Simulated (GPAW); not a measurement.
# Quasiparticle gap of TePb (Fm-3m) in GPAW

How does a plane-wave GW calculation on TePb (Fm-3m) run from the first input to the gap?

Main program and level: GPAW 26.7.0; PBE and many-body steps on it, plane waves.

**Experimental background.**

- Gap 0.19 eV: electronic band gap at 4 K; 4 K; bulk crystal (quoted in “Lattice Properties of PbX (X = S, Se, Te): Experimental Studies and ab initio Calculations Including Spin-Orbit Effects”, 2008, arxiv:0808.3152).

- Gap 0.37 eV: thermally activated gap from Seebeck maximum; Seebeck coefficient maximum; bulk crystal (Bridgman-grown p-type crystal, maximum near 450-500 K) (“Site-Specific Contributions to the Band Inversion in a Topological Crystalline Insulator”, 2015, arxiv:1506.06328).

- Gap 0.32 eV: direct gap at L; earlier experiment (Expt. column of Table 1); 300 K; bulk crystal (literature value) (quoted in “Electronic band structure of epitaxial PbTe (111) thin films observed by angle-resolved photoemission spectroscopy”, 2017, arxiv:1704.07516).

This is a report of a sequence of runs, with most program output left out.

### Step 1. The structure

Symmetry: Fm-3m, No. 225, cubic system. The conventional cell has a = 6.462 Å, b = 6.462 Å, c = 6.462 Å, α = 90.00°, β = 90.00°, γ = 90.00°. Nearest to Te lie 6 Pb at 3.23 Å. Pb has 6 Te at 3.23 Å nearest. Farther neighbours and most contacts between anions are not listed.

The cell and positions come from the Crystallography Open Database and are kept as given unless a step says otherwise. Spin-orbit coupling is left out unless a step names it.

### Step 2. Ground state

This step: GPAW 26.7.0; DFT, PBE, plane waves, PAW.

The ground-state density comes first.

run.py reads:

```python
import json
import numpy as np
from gpaw.mpi import world
from ase import Atoms
from gpaw import GPAW, PW, FermiDirac

atoms = Atoms(['Te', 'Pb'],
    cell=[[0.0000000000, 3.2310000000, 3.2310000000],
      [3.2310000000, 0.0000000000, 3.2310000000],
      [3.2310000000, 3.2310000000, 0.0000000000]],
    scaled_positions=[[0.5000000000, 0.5000000000, 0.5000000000],
      [0.0000000000, 0.0000000000, 0.0000000000]],
    pbc=(True, True, True))
calc = GPAW(mode=PW(450),
    xc='PBE',
    kpts={'size': (6, 6, 6), 'gamma': True},
    occupations=FermiDirac(0.001),
    nbands=-7,
    convergence={'density': 1e-6, 'bands': -3},
    maxiter=100,
    txt='gs.txt')
atoms.calc = calc
res = {'energy': atoms.get_potential_energy()}
kpts = calc.get_ibz_k_points()
res['kpts'] = kpts
res['eigenvalues'] = [calc.get_eigenvalues(kpt=k) for k in range(len(kpts))]
res['n_electrons'] = calc.get_number_of_electrons()
calc.write('gs.gpw')

if world.rank == 0:
    with open('result.json', 'w') as f:
        json.dump(res, f, default=lambda x: x.tolist())
```

On the command line:

```console
> mpirun -n 4 gpaw python run.py
```

Wall time 5.8 s (4 MPI ranks of Arm Neoverse V1, shared host); peak memory 0.63 GiB; 23 s of CPU time.

This step gave:

```
total energy               : -7.774 eV
gap                        : 0.6927 eV
k of the valence top       : 0.5, 0.5, 0.5
k of the conduction bottom : 0.5, 0.5, 0.5
least direct gap           : 0.6927 eV
```

The gap is direct, at (0.500, 0.500, 0.500).

### Step 3. Bands along the symmetry lines

The cheap functional maps the bands first; the places of the edges decide which points the dearer methods must see.

run.py reads:

```python
import json
import numpy as np
from gpaw.mpi import world
from gpaw import GPAW

path = [[0.000000, 0.000000, 0.000000],
    [0.062500, 0.000000, 0.062500],
    [0.125000, 0.000000, 0.125000],
    [0.187500, 0.000000, 0.187500],
    [0.250000, 0.000000, 0.250000],
    [0.312500, 0.000000, 0.312500],
    [0.375000, 0.000000, 0.375000],
    [0.437500, 0.000000, 0.437500],
    [0.500000, 0.000000, 0.500000],
    [0.515625, 0.031250, 0.515625],
    [0.531250, 0.062500, 0.531250],
    [0.546875, 0.093750, 0.546875],
    [0.562500, 0.125000, 0.562500],
    [0.578125, 0.156250, 0.578125],
    [0.593750, 0.187500, 0.593750],
    [0.609375, 0.218750, 0.609375],
    [0.625000, 0.250000, 0.625000],
    [0.375000, 0.375000, 0.750000],
    [0.328125, 0.328125, 0.656250],
    [0.281250, 0.281250, 0.562500],
    [0.234375, 0.234375, 0.468750],
    [0.187500, 0.187500, 0.375000],
    [0.140625, 0.140625, 0.281250],
    [0.093750, 0.093750, 0.187500],
    [0.046875, 0.046875, 0.093750],
    [0.000000, 0.000000, 0.000000],
    [0.062500, 0.062500, 0.062500],
    [0.125000, 0.125000, 0.125000],
    [0.187500, 0.187500, 0.187500],
    [0.250000, 0.250000, 0.250000],
    [0.312500, 0.312500, 0.312500],
    [0.375000, 0.375000, 0.375000],
    [0.437500, 0.437500, 0.437500],
    [0.500000, 0.500000, 0.500000],
    [0.500000, 0.468750, 0.531250],
    [0.500000, 0.437500, 0.562500],
    [0.500000, 0.406250, 0.593750],
    [0.500000, 0.375000, 0.625000],
    [0.500000, 0.343750, 0.656250],
    [0.500000, 0.312500, 0.687500],
    [0.500000, 0.281250, 0.718750],
    [0.500000, 0.250000, 0.750000],
    [0.500000, 0.218750, 0.718750],
    [0.500000, 0.187500, 0.687500],
    [0.500000, 0.156250, 0.656250],
    [0.500000, 0.125000, 0.625000],
    [0.500000, 0.093750, 0.593750],
    [0.500000, 0.062500, 0.562500],
    [0.500000, 0.031250, 0.531250],
    [0.500000, 0.000000, 0.500000]]
calc = GPAW('gs.gpw').fixed_density(kpts=path,
    symmetry='off',
    nbands=20,
    convergence={'bands': 16},
    txt='bands.txt')
res = {}
kpts = calc.get_ibz_k_points()
res['kpts'] = kpts
res['eigenvalues'] = [calc.get_eigenvalues(kpt=k) for k in range(len(kpts))]
res['n_electrons'] = calc.get_number_of_electrons()

if world.rank == 0:
    with open('result.json', 'w') as f:
        json.dump(res, f, default=lambda x: x.tolist())
```

On the command line:

```console
> mpirun -n 4 gpaw python run.py
```

Wall time 11 s (4 MPI ranks); peak memory 0.69 GiB; 43 s of CPU time.

Numbers from this step:

* gap: 0.6927 eV
* k of the valence top: 0.5, 0.5, 0.5
* k of the conduction bottom: 0.5, 0.5, 0.5
* least direct gap: 0.6927 eV

The gap is 0.693 eV, as in the run before at this level.

The electronic bands at the labelled points (eV, zero at the top of the highest filled band):

| point | band 7 | band 8 | band 9 | band 10 | band 11 | band 12 | band 13 | band 14 |
| --- | --- | --- | --- | --- | --- | --- | --- | --- |
| Γ | -5.56 | -1.39 | -1.39 | -1.39 | 4.02 | 4.02 | 4.02 | 5.79 |
| halfway | -6.82 | -2.20 | -2.20 | -1.43 | 2.55 | 4.04 | 4.45 | 4.45 |
| X | -7.25 | -4.54 | -2.84 | -2.84 | 3.27 | 5.42 | 5.42 | 6.66 |
| halfway | -7.48 | -4.44 | -2.72 | -2.63 | 3.58 | 4.86 | 5.00 | 6.45 |
| U | -7.93 | -4.16 | -2.34 | -2.11 | 3.54 | 3.73 | 5.10 | 5.90 |
| jump to K | -7.93 | -4.16 | -2.34 | -2.11 | 3.54 | 3.73 | 5.10 | 5.90 |
| halfway | -7.28 | -2.51 | -0.80 | -0.15 | 1.29 | 1.59 | 4.20 | 6.09 |
| Γ | -5.56 | -1.39 | -1.39 | -1.39 | 4.02 | 4.02 | 4.02 | 5.79 |
| halfway | -6.99 | -1.23 | -1.23 | -0.68 | 2.09 | 2.40 | 2.40 | 5.94 |
| L | -8.55 | -0.93 | -0.93 | 0.00 | 0.69 | 1.22 | 1.22 | 8.36 |
| halfway | -8.29 | -2.81 | -2.60 | -0.49 | 1.28 | 3.52 | 3.98 | 6.82 |
| W | -7.94 | -3.83 | -3.83 | -0.39 | 1.62 | 5.19 | 5.19 | 6.81 |
| halfway | -7.62 | -4.35 | -3.18 | -1.89 | 3.62 | 3.89 | 5.74 | 6.24 |
| X | -7.25 | -4.54 | -2.84 | -2.84 | 3.27 | 5.42 | 5.42 | 6.66 |

### Step 4. Empty states on the mesh, 4×4×4 mesh, 291 bands

The sums over transitions need many empty states on a uniform mesh; this step solves for them.

run.py reads:

```python
import json
import numpy as np
from gpaw.mpi import world
from gpaw import GPAW

calc = GPAW('gs.gpw').fixed_density(kpts={'size': (4, 4, 4), 'gamma': True},
    parallel={'domain': 1, 'band': 1},
    txt='nscf.txt')
calc.diagonalize_full_hamiltonian(nbands=291)
calc.write('full.gpw', mode='all')
res = {}
kpts = calc.get_ibz_k_points()
res['kpts'] = kpts
res['eigenvalues'] = [calc.get_eigenvalues(kpt=k) for k in range(len(kpts))]
res['n_electrons'] = calc.get_number_of_electrons()

if world.rank == 0:
    with open('result.json', 'w') as f:
        json.dump(res, f, default=lambda x: x.tolist())
```

On the command line:

```console
> mpirun -n 4 gpaw python run.py
```

Elapsed: 12 s, on 4 MPI ranks; peak memory 1.3 GiB.

This step gave:

| Quantity | Value |
| --- | --- |
| gap | 0.6927 eV |
| k of the valence top | 0.5, 0.5, 0.5 |
| k of the conduction bottom | 0.5, 0.5, 0.5 |
| least direct gap | 0.6927 eV |
| k points computed | 8 |
| lowest point of the top converged band, above the valence top | 136.9110 eV |

On this mesh the gap is 0.693 eV.

### Step 5. Screening and self-energy, 4×4×4 mesh, 281 bands, screening to 150 eV

Now the one-shot GW correction: screening in the RPA, then the self-energy of the levels asked for.

This step: G0W0 on PBE, plane waves, PAW.

run.py reads:

```python
import json
import numpy as np
from gpaw.mpi import world
from gpaw.response.g0w0 import G0W0

gw = G0W0('full.gpw',
    filename='gw',
    kpts=[0, 7],
    bands=(8, 12),
    ecut=150,
    nbands=281,
    integrate_gamma='WS',
    ppa=True)
gw.calculate()
res = {mode: {k: v for k, v in r.items() if k != 'sigma_eskwn'}
       for mode, r in gw.all_results.items()}

if world.rank == 0:
    with open('result.json', 'w') as f:
        json.dump(res, f, default=lambda x: x.tolist())
```

On the command line:

```console
> mpirun -n 4 gpaw python run.py
```

Run time: 2 min. Hardware: 4 MPI ranks; peak memory 1.4 GiB.

This step gave:

| Quantity | Value |
| --- | --- |
| G0W0 gap on the points computed | 0.8439 eV |
| least direct G0W0 gap on the computed points | 0.8439 eV |
| Z at the valence top | 0.7884 |
| Z at the conduction bottom | 0.7972 |
| starting gap on the mesh | 0.6927 eV |
| k of the valence top | 0.5, 0.5, 0.5 |
| k of the conduction bottom | 0.5, 0.5, 0.5 |

The gap on the mesh goes from 0.69 eV to 0.84 eV, a correction of +0.15 eV.

Limits: finite bands, cutoff and mesh; model gap, bands may invert with spin-orbit coupling; no spin-orbit coupling; coarse k mesh. v1 is the top filled band, c1 the lowest empty one. Levels before and after the correction, in eV, zero at the valence-band top of each column:

|  | conduction bottom | valence top |
| --- | --- | --- |
| Kohn-Sham | 0.69 | 0.00 |
| G0W0 | 0.84 | 0.00 |

|  | level | energy (eV) |
| --- | --- | --- |
| Kohn-Sham | (0.5 0.5 0.5) v2 | -0.928 |
| Kohn-Sham | (0.5 0.5 0.5) v1 | 0.000 |
| Kohn-Sham | (0.5 0.5 0.5) c1 | 0.693 |
| Kohn-Sham | (0.5 0.5 0.5) c2 | 1.217 |
| G0W0 | (0.5 0.5 0.5) v2 | -1.089 |
| G0W0 | (0.5 0.5 0.5) v1 | 0.000 |
| G0W0 | (0.5 0.5 0.5) c1 | 0.844 |
| G0W0 | (0.5 0.5 0.5) c2 | 1.359 |

### Step 6. Where the time went

Times are wall times on 4 MPI ranks of Arm Neoverse V1, shared host, good to a factor of about two.

| step | time | share | memory (GiB) |
| --- | --- | --- | --- |
| ground state | 5.8 s | 4 % | 0.63 |
| bands along the symmetry lines | 11 s | 7 % | 0.69 |
| empty states on the mesh | 12 s | 8 % | 1.3 |
| screening and self-energy | 2 min | 81 % | 1.4 |

### Step 7. Results

- PBE gap: 0.69 eV, direct
- G0W0 gap on the mesh: 0.84 eV
- GW settings: 4×4×4 mesh, 281 bands, screening to 150 eV, Godby-Needs plasmon pole
- known limits: not at the basis limit; model gap, bands may invert with spin-orbit coupling; no spin-orbit coupling; coarse k mesh

In words: G0W0 moves the gap on the mesh from 0.69 eV to 0.84 eV (+0.15 eV), with Z of 0.79 and 0.80 at the edges. Only 2 of the mesh's irreducible points were corrected, so a valley elsewhere could overtake. The dearest step here is «screening and self-energy». Against experiment, by G0W0@PBE: the gap of 0.84 eV lies +0.65 eV from the measured 0.19 eV (electronic, 4 K, quoted 2008); the gap of 0.84 eV lies +0.47 eV from the measured 0.37 eV (transport, 2015); the direct gap of 0.84 eV lies +0.52 eV from the measured 0.32 eV (direct, 300 K, quoted 2017). An exciton line or allowed optical edge lies below the quasiparticle gap by the binding energy; a forbidden edge can push the onset above it. The calculation has static nuclei and no excitons; a measured gap holds zero-point and thermal motion, which in such lone-pair compounds can raise it as well as lower it. With atoms this heavy the missing spin-orbit coupling can matter too. Bands and cutoff are finite, so the gap is not at the basis limit. The miss can reach some tenths of an eV and take either sign; the mesh is an error of its own. These stock PAW sets were not made for GW; the filled d or f shell of Te lies in the frozen core, which bears on start and correction. In the G0W0 run levels were corrected at 2 k points alone, so a gap called «on the mesh» is the least over those, and an edge elsewhere would be missed. The 4×4×4 mesh is coarse for this cell, which bears on the long-range parts of exchange and screening. Where an edge is built on 6p states of lead, bismuth or thallium, scalar-relativistic gaps usually stand too wide, by a few tenths to over one eV. With atoms this heavy and so narrow a gap, spin-orbit coupling can invert the bands. These scalar-relativistic gaps are then model values, not to be set against experiment, and a spin-orbit change taken from DFT can't simply be added.

[Paths, hosts, dates, memory and timing lines, banners, echoed tables and standing remarks are left out of the program output.]

[Logs are printed without paths, hosts, clocks, repeated set-up lines and the standing remarks that a program may print on its own settings, such as how far it seeks lower states.]

[Runs of the session that timed out or met a known fault of the program may be left out.]

[Hosts, paths, dates, database ids (printed as entryN), source tags and the programs' standing remarks are cut or masked in the printed files.]
